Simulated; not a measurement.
# LaNbO4 (I4_1/a):H_i (+1), local modes and isotope shifts

Which modes are local to H_i in LaNbO4 (I4_1/a), and how do they shift with mass?

Calculated with an electronic-structure code; plane-wave PAW DFT, LDA; finite-displacement force constants among the atoms nearest to a defect, the others at rest.

## Step 1: Starting point

The cell holds 49 atoms: 8 La, 8 Nb, 32 O and 1 H. Cell: a = 7.533 Å, b = 7.533 Å, c = 11.315 Å, α = 90.0°, β = 90.0°, γ = 90.0°. It derives from LaNbO4 (space group I4_1/a). Nearest the centre at fractional (0.000, 1.000, 0.285): H49 at 0.91 Å, O27 at 1.74 Å, O22 at 1.88 Å, O17 at 2.11 Å, O32 at 2.21 Å, O35 at 2.33 Å, O46 at 2.36 Å, Nb9 at 2.51 Å. The cell carries charge +1.

The cell's shortest repeat is 7.5 Å.

## Step 2: Vibrational modes, charge +1

Forces under small displacements give the force constants. A mode that lives on the defect needs only the atoms around it, at up to six displacements each.

The 14 atoms nearest to the defect's light atom are displaced in turn, the others stay at rest.

Contents of phon.qp1.n14/input.yaml:

```yaml
crystal:
  lattice:
    - [5.3268258, 5.3268258, 0.0]
    - [-5.3268258, 5.3268258, 0.0]
    - [0.0, 0.0, 11.31488609]
  atoms:
    - { symbol: La, position: [0.00437812302, -0.0005589283, -0.00730899309] }
    - { symbol: La, position: [0.00475964762, 0.49668321902, 0.5041461032] }
    - { symbol: La, position: [0.49651017817, -0.00620285255, 0.50212586003] }
    - { symbol: La, position: [0.49968895512, 0.50408446873, -0.00202573731] }
    - { symbol: La, position: [0.25438730227, 0.25458544641, 0.24933811786] }
    - { symbol: La, position: [0.25157252746, 0.74629525164, 0.74990104961] }
    - { symbol: La, position: [0.75165272432, 0.2487452502, 0.75051790038] }
    - { symbol: La, position: [0.74326422766, 0.74795938712, 0.25235345808] }
    - { symbol: Nb, position: [1.670428e-05, -0.00540520911, 0.50696308295] }
    - { symbol: Nb, position: [0.00051267766, 0.50374188256, -0.00440106539] }
    - { symbol: Nb, position: [0.50141347798, 0.00769441957, -0.00907819804] }
    - { symbol: Nb, position: [0.50336263563, 0.49058678239, 0.50530249184] }
    - { symbol: Nb, position: [0.25419992152, 0.24526637957, 0.74966011742] }
    - { symbol: Nb, position: [0.24329047186, 0.75363739126, 0.25335814644] }
    - { symbol: Nb, position: [0.74649629689, 0.27934927719, 0.26819591686] }
    - { symbol: Nb, position: [0.7514978785, 0.74403415586, 0.74769841313] }
    - { symbol: O, position: [0.19920352038, 0.03198901635, 0.41439348147] }
    - { symbol: O, position: [0.21099170104, 0.54149411198, 0.91263173175] }
    - { symbol: O, position: [0.7177868976, 0.0467363419, 0.91741747658] }
    - { symbol: O, position: [0.70234300068, 0.50075408248, 0.4001781518] }
    - { symbol: O, position: [0.21929562029, 0.45192292791, 0.6633765444] }
    - { symbol: O, position: [0.18118479362, 0.96263234625, 0.17365098338] }
    - { symbol: O, position: [0.7086057703, 0.45778869296, 0.16234999344] }
    - { symbol: O, position: [0.71292962639, 0.95235165404, 0.66567195943] }
    - { symbol: O, position: [0.28031558123, 0.03936644648, 0.66132609111] }
    - { symbol: O, position: [0.29651819019, 0.5534167118, 0.16555188504] }
    - { symbol: O, position: [0.82900736955, 0.05366758668, 0.18764262866] }
    - { symbol: O, position: [0.77567239229, 0.53974586216, 0.65487978063] }
    - { symbol: O, position: [0.30190691022, 0.4575520043, 0.41690853129] }
    - { symbol: O, position: [0.28913239776, 0.95872694972, 0.9123836044] }
    - { symbol: O, position: [0.79206315651, 0.46288989726, 0.91051989419] }
    - { symbol: O, position: [0.79613130914, 0.94933172214, 0.42073229535] }
    - { symbol: O, position: [0.45599545999, 0.27233261654, 0.84395599139] }
    - { symbol: O, position: [0.45336843242, 0.79111851815, 0.33641372939] }
    - { symbol: O, position: [0.96637906276, 0.29619760732, 0.33803892606] }
    - { symbol: O, position: [0.95537812806, 0.77819683721, 0.83694327595] }
    - { symbol: O, position: [0.46851243209, 0.20049249778, 0.08932289099] }
    - { symbol: O, position: [0.46661369414, 0.70061574975, 0.58595719146] }
    - { symbol: O, position: [0.95813935498, 0.20540202023, 0.58733308701] }
    - { symbol: O, position: [0.9587515872, 0.70362337508, 0.08743659014] }
    - { symbol: O, position: [0.04646063711, 0.30133237793, 0.08208828892] }
    - { symbol: O, position: [0.03642677938, 0.78587140651, 0.59203247592] }
    - { symbol: O, position: [0.53086588869, 0.28502659923, 0.59252895649] }
    - { symbol: O, position: [0.54505386259, 0.81305371661, 0.08639666718] }
    - { symbol: O, position: [0.04723675383, 0.21485305199, 0.83458006058] }
    - { symbol: O, position: [0.04074597679, 0.70043382107, 0.3378603592] }
    - { symbol: O, position: [0.54082763952, 0.19926347393, 0.3373030359] }
    - { symbol: O, position: [0.54756474133, 0.71833200242, 0.83847116225] }
    - { symbol: H, position: [-0.04586864464, 0.03329454822, 0.21421244507] }
  host:
    repeats: [1, 1, 1]
    atoms:
      - { symbol: La, position: [0.0, 0.0, 0.0] }
      - { symbol: La, position: [0.0, 0.5, 0.5] }
      # ... 46 more atoms of the perfect host
total_charge: 1
basis:
  ecutwfc: 420
  xc_grid: 2
hamiltonian:
  xc: lda
kpoints:
  mp_grid: { grid: [1, 1, 1] }
scf:
  occupations: { method: fermi_dirac, width: 0.01 }
  max_iter: 100
output: {}
checkpoint:
  read: "../qp1.relax_smeared.run"
  write: "../phon.qp1.n14.run"
  compress: false
  write_wavefunctions: false
  write_every: 100000
phonons:
  supercell: [1, 1, 1]
  displaced_sites: [0, 4, 7, 13, 14, 16, 21, 26, 31, 34, 39, 40, 45, 48]
```

Launch:

```bash
$ dft run input.yaml --threads 4 --pin off --max-ram 7536MiB --backend cpu --events-out ev --progress --plain --runs-dir out
```

Numbers of over 12 decimals in the logs are rounded to 6 here.

Output:

```text
[... repeated set-up lines and file paths are left out, and long positions are rounded to six places ...]
Engine: dft, aarch64-unknown-linux-gnu
Pseudopotentials: kind: paw
Pseudopotential: La, paw, valence charge 11, recommended cutoff 420 eV (normal), La.paw
Pseudopotential: Nb, paw, valence charge 13, recommended cutoff 420 eV (normal), Nb.paw
Pseudopotential: O, paw, valence charge 6, recommended cutoff 420 eV (normal), O.paw
Pseudopotential: H, paw, valence charge 1, recommended cutoff 420 eV (normal), H.paw
Functional definition: SPW92
  exchange = slater_x
  correlation = pw_c
Crystal: 49 atoms, lattice volume = 642.121 Å³
Basis set: ecut = 420 eV, 12541 PW (Γ), exchange–correlation on 108×108×160 points (8 copies of the dense FFT grid, shifted against one another)
Bands: 241, of which v1, the nominal top of the filled ones, is band 192 counted from 1 (191 counted from 0)
Symmetry: 1 space group operations
k-points: 1
Non-local potential: La, projectors of the file, l = 0: 3, l = 1: 2, l = 2: 2, l = 3: 3
Non-local potential: Nb, projectors of the file, l = 0: 3, l = 1: 2, l = 2: 2, l = 3: 1
Non-local potential: O, projectors of the file, l = 0: 2, l = 1: 2, l = 2: 1
Non-local potential: H, projectors of the file, l = 0: 2, l = 1: 1
PAW form: soft (Blöchl's): semilocal exchange-correlation on the pseudo side does not see the compensation charge
PAW frozen core: La, regenerated for the run's functional, and the local potential with it (the file was generated under x = pbe(κ = 0.804, μ = 0.219515), c = pbe(β = 0.066725))
PAW frozen core: Nb, regenerated for the run's functional, and the local potential with it (the file was generated under x = pbe(κ = 0.804, μ = 0.219515), c = pbe(β = 0.066725))
PAW frozen core: O, regenerated for the run's functional, and the local potential with it (the file was generated under x = pbe(κ = 0.804, μ = 0.219515), c = pbe(β = 0.066725))
PAW one-centre angular grid: La, 590 points (default); XC on 64 Gauss nodes
PAW one-centre angular grid: Nb, 590 points (default); XC on 64 Gauss nodes
PAW one-centre angular grid: O, 110 points (default); XC on 64 Gauss nodes
PAW one-centre angular grid: H, 110 points (default); XC on 64 Gauss nodes
Initial density: read from a saved state, or passed on in memory by an earlier SCF of this step, an earlier step, the calling program or the single point that the run made first
Stability of the state it starts from, as read at its close in the unpolarized treatment: not read negative (Ritz values of 1 − χ₀K, real part plus size of imaginary part, from 1.1 to 1.6, by its mixing steps under no symmetry)
Initial wavefunctions: those read from a saved state, or passed on in memory by an earlier step or the calling program
Functional: x = slater, c = lda
iter 1 solved again at ethr=4.08e-12 eV; its pass at ethr=3.10e-3 eV (dr2=1.57e-8 eV) is discarded
SCF iter   1: F=—  HF=-102016.671015 eV  |F-HF|=—  |Δ(HF+E_count)|=         —  Δρ=1.56e-6  dr2=1.56e-8  ethr=4.08e-12  ⟨swp⟩=4.0  Hψ=681  notcnv=0
preconditioner: auto → Resta (q_TF=auto, 2.504 Å⁻¹)  ε∞=5.6  [insulator: Δε(μ)=3.760 eV  Ē_g=11.863 eV  σ=0.010 eV  W_gap=1.00  n_scr=172 (ndim 8)  ℏωp=25.5 eV  f_vac=0.021  D(μ)=0.00/eV (n_scr^D=0)  ε∞_Penn≈5.6]
SCF iter   2: F=—  HF=-102016.671015 eV  |F-HF|=—  |Δ(HF+E_count)|=  6.98e-10  Δρ=8.49e-7  dr2=5.22e-9  ethr=4.05e-12  ⟨swp⟩=2.0  Hψ=393  notcnv=0
SCF iter   3: F=—  HF=-102016.671015 eV  |F-HF|=—  |Δ(HF+E_count)|=  3.20e-10  Δρ=5.00e-7  dr2=2.13e-9  ethr=1.36e-12  ⟨swp⟩=2.0  Hψ=334  notcnv=0
SCF iter   4: F=—  HF=-102016.671015 eV  |F-HF|=—  |Δ(HF+E_count)|=  1.31e-10  Δρ=2.22e-7  dr2=2.78e-10  ethr=1.00e-12  ⟨swp⟩=2.0  Hψ=390  notcnv=0
SCF iter   5: F=-102016.671015 eV  HF=-102016.671015 eV  |F-HF|=2.91e-11  |Δ(HF+E_count)|=  1.02e-10  Δρ=6.68e-8  dr2=2.06e-11  ethr=1.00e-12  ⟨swp⟩=4.0  Hψ=1014  notcnv=0
[...]
SCF 10 converged in 10 iterations: F = -102016.670965 eV  dr2 = 6.87e-13
[...]
SCF 11 converged in 4 iterations: F = -102016.670961 eV  dr2 = 3.06e-12
[...]
SCF 12 converged in 9 iterations: F = -102016.670975 eV  dr2 = 4.20e-12
[...]
SCF 13 converged in 4 iterations: F = -102016.670978 eV  dr2 = 2.09e-12
[...]
SCF 14 converged in 10 iterations: F = -102016.670967 eV  dr2 = 1.00e-12
[...]
SCF 81 converged in 4 iterations: F = -102016.670964 eV  dr2 = 3.53e-12
[...]
SCF 82 converged in 10 iterations: F = -102016.670975 eV  dr2 = 5.64e-13
[...]
SCF 83 converged in 4 iterations: F = -102016.670957 eV  dr2 = 3.71e-12
[...]
SCF 84 converged in 9 iterations: F = -102016.670992 eV  dr2 = 4.87e-12
[...]
SCF 85 converged in 4 iterations: F = -102016.670968 eV  dr2 = 2.02e-12
SCF converged after 5 iterations
Free energy (F): -102016.671015 eV
Harris-Foulkes:  -102016.671015 eV  (|F-HF|=2.91e-11)
Internal energy: -102016.671015 eV  (E = F + TS)
E sigma→0 (E₀):  -102016.671015 eV
Fermi energy:    10.889551 eV
--- Per-component energies (eV) ---
  E_band       = -1325.804861
  E_kinetic    = 10312.101195
  E_local      = -21068.588817  (includes V_loc(G=0)·N_el)
  E_nonlocal   = 3363.835085
  E_hartree    = 7276.144972
  E_xc         = -4837.973213
  E_vxc        = -5883.600036  (∫ρ·V_xc dr)
  E_paw        = -70378.739367  (= ΣΔE_a)
  E_vpaw       = -2601.921323  (= ΣTr[D̂ρ^β])
  E_aug_tail   = 0.079047  (compensation charges beyond the density's cutoff)
  E_ewald      = -26692.618690
  E_core_change = 9.088773  (= ΣΔE_core)
  E_smearing   = -0.000000  (= −TS)
  E_closure    = -0.000000  (closes the sum)
  E_deformation_potential = 19.481850  (in the stress; not in F)
  Σ components = -102016.671015   (vs F -102016.671015, Δ=0.00e0)
--- Forces (eV/Å), atoms counted from 1 ---
  atom   1  La     0.00036598     0.00050910     0.00026819
  atom   2  La    -0.00067171    -0.00072302    -0.00142318
  [... 5 atoms left out ...]
  atom   8  La     0.00060955    -0.00186407    -0.00156340
  atom   9  Nb     0.00168927     0.00027641    -0.00064279
  [... 4 atoms left out ...]
  atom  14  Nb    -0.00126804     0.00049199    -0.00016163
  [... 2 atoms left out ...]
  atom  17  O      0.00053562    -0.00028955     0.00093046
  [... 4 atoms left out ...]
  atom  22  O      0.00304789     0.00068301     0.00060681
  [... 4 atoms left out ...]
  atom  27  O      0.00001959    -0.00522773     0.00079207
  [... 4 atoms left out ...]
  atom  32  O      0.00086979    -0.00097506     0.00062749
  [... 2 atoms left out ...]
  atom  35  O      0.00174526     0.00343173     0.00471870
  [... 10 atoms left out ...]
  atom  46  O      0.00010151     0.00082483    -0.00059549
  [... 2 atoms left out ...]
  atom  49  H      0.00091254    -0.00001890     0.00023459
  max |Σ_I F_I| component: 9.39e-7 eV/Å
--- Band table (eV) ---
  k-point 0: bands = ["-45.0855", "-44.8420", "-44.6864", "-44.6790", [... 233 left out ...] "14.8416", "14.8570", "14.8721", "14.8943"]
--- Phonons: 84 displaced members + reference (amplitude 0.0025 Å, Σ member SCF iterations 570) ---
  symmetry images taken by strict's conditions (phonons.symmetry_images: auto; settled by no image being taken that strict refuses)
  force constants formed among 14 of 49 sites (La 0, La 4, La 7, Nb 13, Nb 14, O 16, O 21, O 26, O 31, O 34, O 39, O 40, O 45, H 48); the other 35 at rest. The modes move the named sites alone.
  the frequencies, the zero-point energy and the sums are of the block with the acoustic sum rule laid on its rows. Row sums over every site: 2.9e-4 eV/Å² at the most
  transpose residual: 2.8e-4 eV/Å²
  largest component of a force at the reference: 5.2e-3 eV/Å on a named site, 4.1e-3 eV/Å on a site at rest
  frequencies among the named sites at Γ of the cell (cm⁻¹): 102.34 110.28 125.21 129.89 132.54 145.22 148.06 151.76 160.24 163.58 169.65 188.54 204.70 216.73 227.10 232.55 242.87 247.62 259.90 304.74 307.10 320.05 335.09 343.88 348.95 355.51 371.73 387.75 [...]
  unstable modes among the named sites: 0
  frequencies as built, with no sum rule (cm⁻¹): 102.34 110.27 125.21 129.89 132.54 145.22 148.06 151.76 160.24 163.58 169.65 188.54 204.69 216.73 227.10 232.55 242.87 247.62 259.90 304.74 307.10 320.05 335.09 343.88 348.95 355.51 371.73 387.75 396.86 416.49 [...]
  zero-point energy: 1.117757 eV/cell   skipped modes (ω ≤ 0): 0
  not written: the harmonic force-constant file, the file of eigenvectors (these modes' are written with the force constants), the density of states and the dispersion, which are of every site
```

It took 5.3 min on 4 threads of Arm Neoverse V1, shared host; peak memory 0.89 GiB.

The column dr2 measures how far the density is from self-consistency, as an energy; F and HF (Harris–Foulkes) agree once it is small.

Frequencies (cm⁻¹): 102, 110, 125, 130, 133, 145, 148, 152, 160, 164, 170, 189, 205, 217, 227, 233, 243, 248, 260, 305, 307, 320, 335, 344, 349, 356, 372, 388, 397, 416, 427, 513, 601, 619, 658, 709, 730, 732, 758, 867, 983, 3188.

The highest modes, neighbours within 0.3 cm⁻¹ together, with the atoms that hold the largest share of the mass-weighted motion:

| mode (cm⁻¹) | modes | mostly on | share |
| --- | --- | --- | --- |
| 3188 | 1 | H49 | 0.94 |
| 983 | 1 | H49 | 0.95 |
| 867 | 1 | H49 | 0.86 |
| 758 | 1 | 5 O atoms | 0.90 |
| 732 | 1 | 4 O atoms | 0.86 |
| 730 | 1 | 5 O atoms | 0.95 |
| 709 | 1 | 6 O atoms | 0.96 |
| 658 | 1 | 3 O atoms | 0.75 |
| 619 | 1 | 5 O atoms | 0.92 |
| 601 | 1 | 4 O atoms | 0.94 |
| 513 | 1 | O27 | 0.81 |
| 427 | 1 | 7 O atoms | 0.93 |

Displacements in the mode at 3188 cm⁻¹, the longest set to 1:

| atom | x | y | z |
| --- | --- | --- | --- |
| H49 | -0.75 | -0.57 | -0.34 |
| O27 | 0.05 | 0.04 | 0.02 |

The same force constants with one atom's mass changed (harmonic; one of equivalent atoms and modes; a selection: the three modes with most weight on each atom were tried, and rows pass where the shift fits the atom's share). 0.113 u is the muon, whose zero-point motion makes the harmonic value poor.

| atom | mass (u) | new mass (u) | mode (cm⁻¹) | with the new mass (cm⁻¹) | old over new |
| --- | --- | --- | --- | --- | --- |
| H49 | 1.008 | 0.113 | 3188 | 9253 | 0.345 |
| H49 | 1.008 | 0.113 | 983 | 2877 | 0.342 |
| H49 | 1.008 | 2.014 | 3188 | 2322 | 1.373 |
| H49 | 1.008 | 2.014 | 983 | 721 | 1.363 |
| H49 | 1.008 | 3.016 | 3188 | 1951 | 1.634 |
| O22 | 15.999 | 17.999 | 658 | 638 | 1.032 |
| O27 | 15.999 | 17.999 | 513 | 489 | 1.049 |
| O22 | 15.999 | 17.999 | 416 | 406 | 1.025 |
| O27 | 15.999 | 17.999 | 320 | 316 | 1.012 |
| O22 | 15.999 | 17.999 | 227 | 224 | 1.016 |
| O27 | 15.999 | 17.999 | 205 | 200 | 1.021 |

## Step 3: Fewer atoms displaced

How many atoms must move for the mode to settle, and what does each cost?

The input phon.qp1.n1/input.yaml has the atoms of phon.qp1.n14/input.yaml; these sections differ:

```yaml
checkpoint:
  read: "../qp1.relax_smeared.run"
  write: "../phon.qp1.n1.run"
  compress: false
  write_wavefunctions: false
  write_every: 100000
phonons:
  supercell: [1, 1, 1]
  displaced_sites: [48]
```

Output:

```text
[...]
Crystal: 49 atoms, lattice volume = 642.121 Å³
Basis set: ecut = 420 eV, 12541 PW (Γ), exchange–correlation on 108×108×160 points (8 copies of the dense FFT grid, shifted against one another)
Bands: 241, of which v1, the nominal top of the filled ones, is band 192 counted from 1 (191 counted from 0)
[... 1 set-up line as in the run before ...]
k-points: 1
[...]
--- Band table (eV) ---
[...]
force constants formed among 1 of 49 sites (H 48); the other 48 at rest. The modes move the named sites alone.
[...]
transpose residual: 2.7e-4 eV/Å²
[...]
frequencies among the named sites at Γ of the cell (cm⁻¹): 833.73 963.18 3092.84
  unstable modes among the named sites: 0
  frequencies as built, with no sum rule (cm⁻¹): 833.75 963.19 3092.84
  zero-point energy: 0.303126 eV/cell   skipped modes (ω ≤ 0): 0
[...]
[key lines of the parts left out:]
SCF converged after 5 iterations
Free energy (F): -102016.671015 eV
Fermi energy:    10.889551 eV
```

Wall time 27 s (4 threads); peak memory 0.83 GiB; 99 s of CPU time.

The three highest modes against the number of displaced atoms:

| atoms | modes (cm⁻¹) | time |
| --- | --- | --- |
| 1 | 3093, 963, 834 | 27 s |
| 2 | 3188, 976, 842 | 49 s |
| 4 | 3188, 978, 856 | 94 s |
| 8 | 3188, 981, 861 | 3.1 min |
| 14 | 3188, 983, 867 | 5.3 min |

## Step 4: Outcome

| Quantity | Value |
| --- | --- |
| atoms displaced | 14 |
| highest modes | 3188, 983, 867, 758 cm⁻¹ |
| highest mode lies on | H49, share 0.94 |

**Reading.** The highest mode among the displaced atoms lies at 3188 cm⁻¹, with a share of 0.94 on H49. More than 3 % above the host's highest zone-centre mode (826 cm⁻¹, from a linear-response run of the host's unit cell, which may be at another functional or a lower cutoff, so it is good to some per cent) lie 3188 cm⁻¹ (H49), 983 cm⁻¹ (H49), 867 cm⁻¹ (H49). A mode above the host's spectrum can't spread into the crystal, and holding atoms can only lower the highest mode, so that one is local unless the host has higher modes off the zone centre. In the relaxed cell the nearest neighbours of H49 are O27 at 1.00 Å, O22 at 1.85 Å and O35 at 2.43 Å. Deuterium moves the 3188 cm⁻¹ mode to 2322 cm⁻¹, a ratio of 1.373 against √2 = 1.414 for a hydrogen on a fixed wall. These values are harmonic: anharmonicity lowers a free stretch of hydrogen by some per cent, and for hydrogen in a short hydrogen bond or a bridge it is much larger. The highest mode is within 1 % of its last value from 2 atoms on, at 49 s against 5.3 min. Limits: harmonic modes at zero temperature, the far atoms held, one cell of 49 atoms sampled at the zone centre, and LDA's own bond lengths, which move frequencies by a few per cent.

[Logs are printed without paths, hosts, clocks, repeated set-up lines and the standing remarks that a program may print on its own settings, such as how far it seeks lower states.]

[Hosts, paths, dates, database ids (printed as entryN), source tags and the programs' standing remarks are cut or masked in the printed files.]

[For some hosts the program warned that the k-mesh of the response run may be too coarse for force constants and the static dielectric constant; such warnings are not shown here.]
